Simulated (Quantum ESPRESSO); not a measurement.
# E(M) of CrBr2

Wanted: E(M) for CrBr2 from a parallel start.

Program: Quantum ESPRESSO 7.5. Level of theory: PBE; plane waves with GBRV 1.5 PBE potentials, no spin-orbit coupling. Results are calculated unless marked as measured.

Report form: the programs' logs are mostly left out.

## (1) Set-up

Symmetry: C2/m, No. 12, monoclinic system. The conventional cell has a = 7.489 Å, b = 3.662 Å, c = 6.507 Å, α = 90.00°, β = 96.41°, γ = 90.00°. Cr has 6 Br at 2.55 to 3.20 Å nearest. Nearest to Br lie 3 Cr at 2.55 to 3.20 Å. Farther neighbours and most contacts between anions are not listed.

The cell comes from Materials Project 2023-11-01, a database of computed structures, and need not be the stable phase.

## (2) The free run

The input, pw.in:

```
&CONTROL
  calculation = 'scf'
  prefix = 'pwscf'
  outdir = './tmp'
  pseudo_dir = './pseudo'
  disk_io = 'nowf'
  tprnfor = .true.
  tstress = .true.
/
&SYSTEM
  ibrav = 0
  celldm(1) = 8
  nat = 3
  ntyp = 2
  ecutwfc = 40
  ecutrho = 280
  nbnd = 23
  occupations = 'smearing'
  smearing = 'fd'
  degauss = 0.00734986
  nspin = 2
  starting_magnetization(1) = 0.2143
  starting_magnetization(2) = 0
/
&ELECTRONS
  conv_thr = 6d-09
  electron_maxstep = 150
  mixing_beta = 0.3
/
ATOMIC_SPECIES
Cr     51.9961 cr_pbe_v1.5.uspp.F.UPF
Br     79.9040 br_pbe_v1.4.uspp.F.UPF
CELL_PARAMETERS alat
   0.8845498546720   -0.4325240586408    0.0000000000000
   0.8845498546720    0.4325240586408    0.0000000000000
  -0.1716927205632    0.0000000000000    1.5273583845774
ATOMIC_POSITIONS crystal
Cr      0.0000000000    0.0000000000    0.0000000000
Br      0.6457740000    0.6457740000    0.2332280000
Br      0.3542260000    0.3542260000    0.7667720000
K_POINTS automatic
6 6 6 0 0 0
```

Run with:

```bash
> OMP_NUM_THREADS=1 mpirun -n 2 pw.x -nk 2 -in pw.in > pw.out
```

Run time: 1.9 min. Hardware: 2 MPI ranks of Arm Neoverse N1, shared host; peak memory 0.42 GiB; 3.9 min of CPU time.

Spin moment in the atom's sphere by atom:

```csv
atom,spin moment in the atom's sphere (μB)
Cr1,3.51
Br2,-0.02
Br3,-0.02
```

This step gave:

```
smearing term TS       : 0.01047 eV
pressure               : -0.2017 GPa
magnetization          : 4 μB
absolute magnetization : 4.199 μB
final state            : ferromagnetic
```

## (3) Moment fixed at 0 μB

The two spin channels are filled to separate Fermi energies, so that the total moment meets the target. Half of the up one less the down one is the slope dE/dM.

pw.in, as its differences from that of step 2:

```diff
@@ -16,3 +16,3 @@
   ecutrho = 280
-  nbnd = 23
+  nbnd = 24
   occupations = 'smearing'
@@ -21,4 +21,5 @@
   nspin = 2
-  starting_magnetization(1) = 0.2143
+  starting_magnetization(1) = 0.0107
   starting_magnetization(2) = 0
+  tot_magnetization = 0
 /
```

Wall time 4.2 min (2 MPI ranks); peak memory 0.42 GiB.

This step gave:

* magnetization: 0 μB
* absolute magnetization: 0 μB
* half the difference of the two Fermi energies: 0 meV
* largest moment: 0 μB

## (4) Moment fixed at 0.9 μB

pw.in, as its differences from that of step 3:

```diff
@@ -16,3 +16,3 @@
   ecutrho = 280
-  nbnd = 24
+  nbnd = 25
   occupations = 'smearing'
@@ -21,5 +21,5 @@
   nspin = 2
-  starting_magnetization(1) = 0.0107
+  starting_magnetization(1) = 0.0643
   starting_magnetization(2) = 0
-  tot_magnetization = 0
+  tot_magnetization = 0.9
 /
```

It took 22 min on 2 MPI ranks; peak memory 0.43 GiB.

Residual by cycle:

cycle, log10 residual and a bar from the least value:
```
        1        0.5 ##############################
       12       -2.3 #######
       24       -2.9 #
       35       -3.0 
       47       -2.7 ###
       58       -2.9 #
       70       -3.0 
       81       -2.5 #####
       93       -2.5 #####
      104       -3.1 
      116       -3.0 #
      127       -2.7 ###
```

The run was cut off at its time limit.

After 127 cycles the residual stands at 0.0022.

## (5) Moment fixed at 1.8 μB

pw.in, as its differences from that of step 4:

```diff
@@ -21,5 +21,5 @@
   nspin = 2
-  starting_magnetization(1) = 0.0643
+  starting_magnetization(1) = 0.1286
   starting_magnetization(2) = 0
-  tot_magnetization = 0.9
+  tot_magnetization = 1.8
 /
```

The job ended after 20 min (2 MPI ranks; peak memory 0.43 GiB).

Residual by cycle:

cycle, log10 residual and a bar from the least value:
```
        1        0.5 ##############################
       12       -1.5 ########
       24       -1.6 ######
       35       -2.0 ##
       47       -2.0 ##
       58       -1.8 ####
       70       -2.2 
       81       -2.0 ##
       93       -0.4 ####################
      104       -2.1 #
      116       -1.6 #######
      127       -1.9 ###
```

The run was cut off at its time limit.

After 127 cycles the residual stands at 0.013.

## (6) All moments

The runs not shown differ in the target, the start and the number of states alone. The point at 4.00 μB is the free run, entered with slope zero.

The energy over the lowest by total spin moment:

```csv
total spin moment (μB a cell),energy over the lowest (meV a cell)
0.00,2256
2.70,962
3.60,286
4.00,0
4.50,749
5.40,2516
```

dE/dM against total spin moment:

```csv
total spin moment (μB a cell),dE/dM (meV/μB)
0.00,-0.0237
2.70,-548
3.60,-812
4.00,0
4.50,1694
5.40,2235
```

The largest site moment by total spin moment:

```csv
total spin moment (μB a cell),largest site moment (μB)
0.00,5.9e-5
2.70,2.45
3.60,3.21
4.00,3.51
4.50,3.64
5.40,3.87
```

## (7) Summary of results

* moment of the free run: 4.00 μB a cell
* energy at zero total moment: 2256 meV a cell over the lowest

**Reading.** At zero total moment the site moments vanish, so the 2256 meV a cell is the energy of forming them. The points show one minimum alone. The free run has a whole-number moment, and the slope goes from -812 to 1694 meV/μB between its neighbours: a kink, as where a spin channel has a gap, so no stiffness is given. No converged point was had at 0.9 and 1.8 μB. The cell holds one seeded atom, so opposed orders, which may lie lower, cannot form in it. Energies are free energies at an electronic temperature of 1160 K, which lowers moments and differences where the moments are itinerant. No Hubbard term acts here. In such compounds local and semilocal functionals without one often delocalise the d electrons, and can shrink or lose moments and miss the size, sign and order of the couplings.

[Logs and program files are shortened in this print: banners, set-up blocks, solver, clock and traceback lines can be left out without a mark of their own.]

[Logs are printed without paths, hosts, clocks, repeated set-up lines and the standing remarks that a program may print on its own settings, such as how far it seeks lower states.]

[Hosts, paths, dates, database ids (printed as entryN), source tags and the programs' standing remarks are cut or masked in the printed files.]

[Where a cell is said to come from a database of computed structures, the database is the Materials Project.]
